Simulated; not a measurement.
**Band extrema and thermoelectric coefficients of AlN**

How do electrons and holes move in AlN? Find the band edges, their curvature and the transport coefficients against doping.

Calculated with an electronic-structure code; DFT LDA, scalar-relativistic, plane waves, PAW.

The database entry behind the starting cell differs from later determinations by our own check (inner coordinate u about 0.002 short), so it need not match the best structure at ambient conditions.

### 1. Set-up

It takes space group P6_3mc (No. 186, hexagonal). Conventional cell: a = 3.113 Å, b = 3.113 Å, c = 4.981 Å, α = 90.00°, β = 90.00°, γ = 120.00°. Al has 4 N at 1.89 Å nearest. N has 4 Al at 1.89 Å nearest. Farther neighbours and most contacts between anions are not listed.

Structure file:

```
Al N
1.0
     3.11300    0.00000    0.00000
    -1.55650    2.69594    0.00000
     0.00000    0.00000    4.98100
Al N
2 2
Direct
  0.33333 0.66667 0.00000
  0.66667 0.33333 0.50000
  0.33333 0.66667 0.38000
  0.66667 0.33333 0.88000
```

### 2. A first look on a coarse mesh

A coarse mesh with broad smearing shows cheaply whether there is a gap and how far the cell is from rest. The later settings follow from it.

File input.yaml:

```yaml
crystal:
  lattice:
    - [3.113, 0.0, 0.0]
    - [-1.5565, 2.695937, 0.0]
    - [0.0, 0.0, 4.981]
  atoms:
    - { symbol: Al, position: [0.333333, 0.666667, 0.0] }
    - { symbol: Al, position: [0.666667, 0.333333, 0.5] }
    - { symbol: "N", position: [0.333333, 0.666667, 0.38] }
    - { symbol: "N", position: [0.666667, 0.333333, 0.88] }
kpoints:
  mp_grid: { grid: [6, 6, 4] }
hamiltonian:
  xc: lda
scf:
  occupations: { method: gaussian, width: 0.05 }
output:
  forces: true
  stress: true
  eigenvalues: true
```

Launch:

```
$ dft run input.yaml --threads 8 --pin off --max-ram 16384MiB --backend cpu --events-out ev --progress --plain --runs-dir out
```

Numbers of over 12 decimals in the logs are rounded to 6 here.

The log of the run:

```text
Warning: the atoms were moved onto the symmetric positions of the space group found under crystal.symmetry.tolerance 1.0e-5 (fractional; no operation is sought that the atoms, as they stand in a round, miss by more than twice it, and no atom is moved by as much as it), and the run uses the moved positions. Before a round's move an operation carried an atom to 3.11e-6 Å from where it should land, the largest such dist [...]
Engine: dft, aarch64-unknown-linux-gnu
Pseudopotentials: kind: paw
Pseudopotential: Al, paw, valence charge 3, recommended cutoff 420 eV (normal), Al.paw
Pseudopotential: N, paw, valence charge 5, recommended cutoff 420 eV (normal), N.paw
Functional definition: SPW92
  exchange = slater_x
  correlation = pw_c
Crystal: 4 atoms, lattice volume = 41.803 Å³
Basis set: ecut = 420 eV, 809 PW (Γ)
Bands: 12, of which v1, the nominal top of the filled ones, is band 8 counted from 1 (7 counted from 0)
Symmetry: 12 space group operations
Space group: P63mc (ITA 186), of the structure as read, at distance tolerance 3.5e-5 Å
k-points: 21 of 144 (time reversal used)
Non-local potential: Al, projectors of the file, l = 0: 2, l = 1: 2, l = 2: 1
Non-local potential: N, projectors of the file, l = 0: 2, l = 1: 2, l = 2: 1
PAW form: soft (Blöchl's): semilocal exchange-correlation on the pseudo side does not see the compensation charge
PAW frozen core: Al, regenerated for the run's functional, and the local potential with it (the file was generated under x = pbe(κ = 0.804, μ = 0.219515), c = pbe(β = 0.066725))
PAW frozen core: N, regenerated for the run's functional, and the local potential with it (the file was generated under x = pbe(κ = 0.804, μ = 0.219515), c = pbe(β = 0.066725))
PAW one-centre angular grid: Al, 110 points (default); XC on 64 Gauss nodes
PAW one-centre angular grid: N, 110 points (default); XC on 64 Gauss nodes
Initial density: superposition of atomic densities (neutral atoms: chi_scale 0, normalization atom), corrected by the library's trained network
Initial wavefunctions: pseudopotential atomic-orbital guess
Functional: x = slater, c = lda
SCF iter   1: F=—  HF=-1779.710098 eV  |F-HF|=—  |Δ(HF+E_count)|=         —  Δρ=9.26e-3  dr2=4.13e-2  ethr=1.77e-3  ⟨swp⟩=5.3  Hψ=1623  notcnv=0
preconditioner: auto → none  [insulator: Δε(μ)=4.162 eV  Ē_g=12.889 eV  σ=0.050 eV  W_gap=1.00  n_scr=2 (ndim 8)  ℏωp=23.0 eV  f_vac=0.000  D(μ)=0.00/eV (n_scr^D=0)  ε∞_Penn≈4.2]
SCF iter   2: F=—  HF=-1779.697909 eV  |F-HF|=—  |Δ(HF+E_count)|=   1.22e-2  Δρ=2.48e-3  dr2=1.37e-3  ethr=2.58e-4  ⟨swp⟩=2.9  Hψ=593  notcnv=0
SCF iter   3: F=—  HF=-1779.697385 eV  |F-HF|=—  |Δ(HF+E_count)|=   5.24e-4  Δρ=8.48e-4  dr2=1.32e-4  ethr=8.54e-6  ⟨swp⟩=1.5  Hψ=292  notcnv=0
SCF iter   4: F=—  HF=-1779.697327 eV  |F-HF|=—  |Δ(HF+E_count)|=   5.79e-5  Δρ=2.49e-5  dr2=1.18e-7  ethr=8.23e-7  ⟨swp⟩=2.0  Hψ=390  notcnv=0
SCF iter   5: F=—  HF=-1779.697328 eV  |F-HF|=—  |Δ(HF+E_count)|=   1.05e-6  Δρ=5.31e-6  dr2=7.06e-9  ethr=7.38e-10  ⟨swp⟩=2.0  Hψ=420  notcnv=0
SCF iter   6: F=-1779.697328 eV  HF=-1779.697328 eV  |F-HF|=3.18e-12  |Δ(HF+E_count)|=   2.04e-9  Δρ=5.65e-7  dr2=6.67e-11  ethr=4.41e-11  ⟨swp⟩=2.3  Hψ=822  notcnv=0
SCF 1 converged in 6 iterations: F = -1779.697328 eV  dr2 = 6.67e-11
  greatest PAW one-centre occupation: 0.780 electrons in one spin orbital (limit 2), on the N atom at site 3 (counted from 0), in its partial waves of l = 0
SCF converged after 6 iterations
Free energy (F): -1779.697328 eV
Harris-Foulkes:  -1779.697328 eV  (|F-HF|=3.18e-12)
Internal energy: -1779.697328 eV  (E = F + TS)
E sigma→0 (E₀):  -1779.697328 eV
Fermi energy:    8.942180 eV
--- Per-component energies (eV) ---
  E_band       = 26.260256
  E_kinetic    = 317.478258
  E_local      = -449.514014  (includes V_loc(G=0)·N_el)
  E_nonlocal   = 114.802108
  E_hartree    = 153.848854
  E_xc         = -201.052392
  E_vxc        = -215.005560  (∫ρ·V_xc dr)
  E_paw        = -1123.868568  (= ΣΔE_a)
  E_vpaw       = -49.198486  (= ΣTr[D̂ρ^β])
  E_aug_tail   = 0.000181  (compensation charges beyond the density's cutoff)
  E_ewald      = -591.663276
  E_core_change = 0.271521  (= ΣΔE_core)
  E_smearing   = -0.000000  (= −TS)
  E_closure    = -0.000000  (closes the sum)
  Σ components = -1779.697328   (vs F -1779.697328, Δ=0.00e0)
--- Forces (eV/Å), atoms counted from 1 ---
  atom   1  Al     0.00000000    -0.00000000    -0.11767727
  atom   2  Al    -0.00000000     0.00000000    -0.11767727
  atom   3  N     -0.00000000     0.00000000     0.11767614
  atom   4  N      0.00000000    -0.00000000     0.11767614
  max |Σ_I F_I| component: 2.25e-6 eV/Å
--- Stress (GPa, compression-positive) ---
       -5.213078       0.000000       0.000000
       -0.000000      -5.213078       0.000000
        0.000000       0.000000      -3.555242
  P = ⅓ Tr σ = -4.6605 GPa (-46.605 kbar)
--- Band table (eV; the first three rows and the last of 21) ---
  k-point 0: bands = [... 4 lower, 5.9901, 6.6447, 6.6447, 6.8229, 11.0615, 13.3787, 17.2997, 17.7988]
  k-point 1: bands = [... 4 lower, 6.0812, 6.0812, 6.5439, 6.5439, 11.9918, 13.5108, 16.9644, 17.7704]
  k-point 2: bands = [... 4 lower, 6.3075, 6.3075, 6.3075, 6.3075, 13.2442, 13.2442, 16.9976, 16.9976]
  k-point 20: bands = [... 4 lower, 2.9628, 2.9628, 6.0375, 6.0375, 14.1285, 14.1285, 14.5696, 14.5696]
```

Wall time 0.33 s (8 threads of Arm Neoverse V2, shared host); peak memory 0.29 GiB; 1.3 s of CPU time.

Reading the cycles: dr2 is the Hartree energy of the density residual (eV), the measure of convergence; HF is the Harris–Foulkes estimate of the energy, which meets the free energy F at convergence.

A gap read on the k-mesh alone can miss the band edges.

Numbers from this step:

```
free energy                         : -1779.6973 eV
pressure                            : -4.660 GPa
energy per atom                     : -444.9243 eV
volume per atom                     : 10.45 Å³/atom
VBM k                               : 0, 0, 0
CBM k                               : 0, 0, 0
gap on the ground-state mesh        : 4.239 eV
direct gap on the ground-state mesh : 4.239 eV
```

Force by atom:

| atom | x (eV/Å) | y (eV/Å) | z (eV/Å) | size |
| --- | --- | --- | --- | --- |
| Al1 | 0.000 | 0.000 | -0.118 | 0.118 |
| Al2 | 0.000 | 0.000 | -0.118 | 0.118 |
| N3 | 0.000 | 0.000 | 0.118 | 0.118 |
| N4 | 0.000 | 0.000 | 0.118 | 0.118 |

The cell starts stretched (-4.7 GPa), and the mesh shows a gap of 4.24 eV.

### 3. Run at the given cell

The cell keeps its given size, so that the results do not carry the functional's error in volume. The ions relax in it.

input.yaml, the sections that differ from step 2:

```yaml
kpoints:
  mp_grid: { grid: [9, 9, 6] }
scf:
  occupations: { method: gaussian, width: 0.02 }
output:
  forces: true
  stress: true
  eigenvalues: true
  populations: true
  write_density: true
  write_potential: true
  elf: true
  volumetric_format: npy
relax:
  adjacent_minimum: "off"
  f_tol: 0.001
  max_steps: 60
# crystal, hamiltonian: as in step 2
```

The log of the run:

```text
[...]
Warning: output.stress: scf.convergence.dr2_threshold = 1e-9 eV (the default of a walk held to its f_tol) is looser than the 4e-10 eV advised for a printed stress (1e-10 eV for each atom of the cell: 4). What an SCF threshold leaves in a stress goes as its square root, and in the free energy as the threshold itself, and one threshold admits the most on a small cell: [figures from the program's tests cut] Every solve  [...]
[...]
Crystal: 4 atoms, lattice volume = 41.803 Å³
Basis set: ecut = 420 eV, 809 PW (Γ)
Bands: 12, of which v1, the nominal top of the filled ones, is band 8 counted from 1 (7 counted from 0)
Symmetry: 12 space group operations
[...]
k-points: 48 of 486 (time reversal used)
[...]
SCF iter   1: F=—  HF=-1779.711591 eV  |F-HF|=—  |Δ(HF+E_count)|=         —  Δρ=9.31e-3  dr2=4.17e-2  ethr=1.77e-3  ⟨swp⟩=6.2  Hψ=3962  notcnv=0
[...]
SCF iter   6: F=-1779.698723 eV  HF=-1779.698723 eV  |F-HF|=2.34e-11  |Δ(HF+E_count)|=   2.73e-9  Δρ=6.51e-7  dr2=9.72e-11  ethr=5.70e-11  ⟨swp⟩=4.6  Hψ=2893  notcnv=0
SCF 1 converged in 6 iterations: F = -1779.698723 eV  dr2 = 9.72e-11
[...]
relax step   1: F+E_penalty+E_count = -1779.69872320 eV  Δ(F+E_penalty+E_count) = +0.000e0 eV  max|allowed force component| = 1.166e-1 eV/Å  Δτ_max = 0.0000 Å  (6 SCF iters, accepted)
[...]
iter 1 solved again at ethr=1.45e-7 eV; its pass at ethr=3.10e-3 eV (dr2=2.32e-5 eV) is discarded
[...]
SCF iter   6: F=-1779.699203 eV  HF=-1779.699203 eV  |F-HF|=2.27e-13  |Δ(HF+E_count)|=  7.73e-12  Δρ=3.04e-8  dr2=1.89e-13  ethr=1.00e-12  ⟨swp⟩=4.0  Hψ=2394  notcnv=0
SCF 2 converged in 6 iterations: F = -1779.699203 eV  dr2 = 1.89e-13
[...]
relax step   2: F+E_penalty+E_count = -1779.69920328 eV  Δ(F+E_penalty+E_count) = -4.801e-4 eV  max|allowed force component| = 8.636e-2 eV/Å  Δτ_max = 0.0012 Å  (6 SCF iters, dr2 threshold 8.50e-7 eV, accepted)
SCF iter   1: F=—  HF=-1779.699885 eV  |F-HF|=—  |Δ(HF+E_count)|=         —  Δρ=6.93e-4  dr2=1.97e-4  ethr=1.25e-5  ⟨swp⟩=2.5  Hψ=1947  notcnv=0
[...]
SCF iter   6: F=-1779.699797 eV  HF=-1779.699797 eV  |F-HF|=1.14e-12  |Δ(HF+E_count)|=  7.12e-11  Δρ=8.36e-8  dr2=1.55e-12  ethr=1.50e-12  ⟨swp⟩=3.9  Hψ=2616  notcnv=0
SCF 3 converged in 6 iterations: F = -1779.699797 eV  dr2 = 1.55e-12
relax step   3: F+E_penalty+E_count = -1779.69979729 eV  Δ(F+E_penalty+E_count) = -5.940e-4 eV  max|allowed force component| = 1.977e-3 eV/Å  Δτ_max = 0.0034 Å  (6 SCF iters, dr2 threshold 4.66e-7 eV, accepted)
[...]
relax step   4: F+E_penalty+E_count = -1779.69979729 eV  Δ(F+E_penalty+E_count) = -9.095e-13 eV  max|allowed force component| = 1.978e-3 eV/Å  Δτ_max = 0.0000 Å  (6 SCF iters, accepted)
SCF iter   1: F=—  HF=-1779.699798 eV  |F-HF|=—  |Δ(HF+E_count)|=         —  Δρ=1.69e-5  dr2=1.16e-7  ethr=7.20e-9  ⟨swp⟩=2.0  Hψ=1729  notcnv=0
[...]
SCF iter   7: F=-1779.699798 eV  HF=-1779.699798 eV  |F-HF|=4.55e-13  |Δ(HF+E_count)|=    0.00e0  Δρ=4.26e-10  dr2=3.21e-17  ethr=1.00e-12  ⟨swp⟩=2.0  Hψ=1679  notcnv=0
SCF 5 converged in 7 iterations: F = -1779.699798 eV  dr2 = 3.21e-17
relax step   5: F+E_penalty+E_count = -1779.69979761 eV  Δ(F+E_penalty+E_count) = -3.198e-7 eV  max|allowed force component| = 2.176e-5 eV/Å  Δτ_max = 0.0001 Å  (7 SCF iters, accepted)
SCF converged after 7 iterations
Free energy (F): -1779.699798 eV
[...]
Internal energy: -1779.699798 eV  (E = F + TS)
E sigma→0 (E₀):  -1779.699798 eV
Fermi energy:    8.957650 eV
[...]
--- Forces (eV/Å), atoms counted from 1 ---
  atom   1  Al    -0.00000000    -0.00000000     0.00002097
  atom   2  Al     0.00000000     0.00000000     0.00002097
  atom   3  N     -0.00000000     0.00000000    -0.00002255
  atom   4  N      0.00000000    -0.00000000    -0.00002255
  max |Σ_I F_I| component: 3.16e-6 eV/Å
--- Stress (GPa, compression-positive) ---
       -4.847951       0.000000       0.000000
        0.000000      -4.847951       0.000000
        0.000000       0.000000      -4.372725
  P = ⅓ Tr σ = -4.6895 GPa (-46.895 kbar)
--- Band table (eV; the first three rows and the last of 48) ---
  k-point 0: bands = [... 4 lower, 5.9764, 6.6310, 6.6310, 6.8522, 11.0631, 13.3840, 17.3212, 17.7949]
  k-point 1: bands = [... 4 lower, 6.0183, 6.2543, 6.5844, 6.5844, 11.5458, 13.4571, 17.1440, 17.7652]
  k-point 2: bands = [... 4 lower, 6.1328, 6.1328, 6.4597, 6.4597, 12.4764, 13.5409, 16.8516, 17.8059]
  k-point 47: bands = [... 4 lower, 2.9548, 2.9548, 6.0510, 6.0510, 14.1383, 14.1383, 14.5513, 14.5513]
--- Relaxed structure (5 steps of the walk, 5 accepted, 0 SCFs on fresh bases) ---
  F+E_penalty+E_count = -1779.69979761 eV   max|allowed force component| = 2.176e-5 eV/Å
  atoms:
    - { symbol: Al, position: [0.333333, 0.666667, -0.000933049] }
    - { symbol: Al, position: [0.666667, 0.333333, 0.499067] }
    - { symbol: N, position: [0.333333, 0.666667, 0.380933] }
    - { symbol: N, position: [0.666667, 0.333333, 0.880933] }
--- Löwdin populations: 4 sites ---
  site symbol       q [e]
     0     Al      1.9326
     1     Al      1.9326
     2      N      6.0035
     3      N      6.0035
  spilling = 0.007985 (of n_electrons = 16.000000)
```

Run time: 2.1 s. Hardware: 8 threads; peak memory 0.36 GiB.

Relaxation path:

| step | energy less that of the first step (eV) | largest force component (eV/Å) |
| --- | --- | --- |
| 1 | 0.0000 | 0.1166 |
| 2 | -0.0005 | 0.0864 |
| 3 | -0.0011 | 0.0020 |
| 4 | -0.0011 | 0.0020 |
| 5 | -0.0011 | 0.0000 |

The run keeps the 12 symmetry operations that it works with, so distortions that break them were not tested.

Numbers from this step:

- free energy: -1779.6998 eV
- pressure: -4.690 GPa
- energy per atom: -444.9249 eV
- gap on the ground-state mesh: 4.211 eV
- direct gap on the ground-state mesh: 4.211 eV

ELF in the ac plane at fractional y = 0.333, with atoms of Al and N within 0.2 Å of it. It is the smooth field of the valence electrons, not physical close to the nuclei.

Ten even steps from '_' (0.00) to '@' (0.87):
```
%%++::..--##@@@@@@%%##**%%@@@@@@
%%++::::==##@@@@@@**--::++%%@@@@
%%++::::==##@@@@%%++..__--%%@@@@
##==::..--**%%@@%%**--::++%%@@%%
**--....::++##%%@@%%####%%@@@@%%
++::......==**%%@@@@@@@@@@@@%%##
--..____..::++##%%@@@@@@@@@@%%++
::..______..--++##@@@@@@@@%%**--
............::--==**####**++--::
::::::::::::........____........
--==========--..______________::
************++::____________..==
##%%####%%%%##==____________::**
%%%%%%%%%%%%##++..__________==##
%%%%%%%%%%%%##**--________..++##
##%%%%%%%%####++--..______::++##
**##########**++--::..__..::==**
++********++==--::........::--==
==++++**++==--::....______....::
::--======--::....__________....
..::::--::......................
..............::::----------::..
::........::--++************++==
++::....::==**##%%%%%%%%%%%%%%##
##==....--**%%@@@@@@%%%%@@@@@@%%
```
Columns run along a (3.1 Å), rows up along c (5.0 Å). Atoms in or near the plane, at fractional coordinates: Al at (0.67, 0.50), N at (0.67, 0.88).

Electrostatic potential energy in the ac plane at fractional y = 0.333, with atoms of Al and N within 0.2 Å of it. With pseudopotentials it is smooth inside the atoms' cores, unlike the true potential.

Ten even steps from '0' (-40 eV) to '9' (10 eV):
```
8877788862001589
8888889730000269
9988899730000169
9999999840000279
9999999963002589
9999999987556899
9999999998888999
9999999987777899
9999999876666678
9999998766666568
8999997667887667
8999987667998656
8999987668998656
8999997667887667
9999998766666568
9999999876556678
9999999987777889
9999999998888999
9999999999999999
9999999999999999
9999999999999999
9888899999999999
8887889999999999
8777788999999999
8777788987556899
```
Columns run along a (3.1 Å; values clipped at the 3rd and 97th percentile), rows up along c (5.0 Å). Atoms in or near the plane, at fractional coordinates: Al at (0.67, 0.50), N at (0.67, 0.88).

Valence density in the ac plane at fractional y = 0.333, with atoms of Al and N within 0.2 Å of it. It is the smooth field of the valence electrons, not physical close to the nuclei.

Values in e/Å³, 22 rows by 16 columns, each cell a mean:
```
0.4 0.3 0.2 0.2 0.2 0.3 0.5 0.9 1.5 2.3 2.9 2.9 2.5 1.7 1.0 0.6
0.4 0.3 0.2 0.2 0.2 0.4 0.6 1.1 2.0 3.1 3.6 3.6 3.4 2.4 1.3 0.7
0.4 0.2 0.2 0.2 0.2 0.3 0.6 1.1 2.1 3.2 3.6 3.6 3.4 2.5 1.3 0.7
0.3 0.2 0.1 0.1 0.2 0.3 0.5 0.9 1.6 2.6 3.2 3.3 2.9 1.9 1.1 0.6
0.2 0.2 0.1 0.1 0.1 0.2 0.3 0.6 1.0 1.6 2.1 2.2 1.8 1.2 0.7 0.4
0.2 0.1 0.1 0.1 0.1 0.2 0.2 0.4 0.6 0.9 1.1 1.2 1.0 0.7 0.5 0.3
0.1 0.1 0.1 0.1 0.1 0.1 0.2 0.3 0.4 0.5 0.6 0.6 0.6 0.4 0.3 0.2
0.1 0.1 0.1 0.1 0.1 0.1 0.2 0.2 0.2 0.3 0.3 0.3 0.3 0.3 0.2 0.2
0.2 0.1 0.1 0.1 0.1 0.2 0.2 0.2 0.2 0.1 0.1 0.1 0.1 0.1 0.2 0.2
0.2 0.2 0.2 0.2 0.2 0.2 0.2 0.2 0.1 0.1 0.1 0.1 0.1 0.1 0.1 0.2
0.3 0.3 0.3 0.3 0.3 0.3 0.3 0.2 0.1 0.1 0.1 0.1 0.1 0.1 0.2 0.3
0.4 0.4 0.5 0.5 0.4 0.4 0.4 0.3 0.2 0.1 0.1 0.1 0.1 0.1 0.2 0.3
0.4 0.5 0.5 0.5 0.5 0.5 0.4 0.3 0.2 0.1 0.1 0.1 0.1 0.2 0.3 0.3
0.4 0.5 0.5 0.5 0.5 0.4 0.4 0.3 0.2 0.1 0.1 0.1 0.1 0.2 0.3 0.3
0.3 0.4 0.4 0.4 0.4 0.4 0.3 0.2 0.2 0.2 0.1 0.1 0.1 0.2 0.2 0.3
0.2 0.3 0.3 0.3 0.3 0.3 0.2 0.2 0.1 0.1 0.1 0.1 0.1 0.1 0.2 0.2
0.2 0.2 0.2 0.2 0.2 0.2 0.2 0.1 0.1 0.1 0.1 0.1 0.1 0.1 0.1 0.1
0.1 0.2 0.2 0.2 0.2 0.1 0.1 0.1 0.1 0.1 0.1 0.1 0.1 0.1 0.1 0.1
0.1 0.1 0.1 0.1 0.1 0.1 0.1 0.1 0.1 0.2 0.2 0.2 0.2 0.1 0.1 0.1
0.2 0.1 0.1 0.1 0.1 0.2 0.2 0.2 0.2 0.3 0.3 0.3 0.3 0.3 0.2 0.2
0.2 0.2 0.1 0.1 0.1 0.2 0.3 0.3 0.4 0.6 0.6 0.7 0.6 0.5 0.4 0.3
0.3 0.2 0.2 0.1 0.2 0.3 0.4 0.6 0.8 1.2 1.4 1.5 1.2 0.9 0.6 0.4
```
Columns run along a (3.1 Å), rows up along c (5.0 Å). Atoms in or near the plane, at fractional coordinates: Al at (0.67, 0.50), N at (0.67, 0.88).

(Continued in part 2 of 3.)

[Launcher and loader lines and one remark on files are left out of these logs.]

[Logs are printed without paths, hosts, clocks, repeated set-up lines and the standing remarks that a program may print on its own settings, such as how far it seeks lower states.]

[Hosts, paths, dates, database ids (printed as entryN), source tags and the programs' standing remarks are cut or masked in the printed files.]
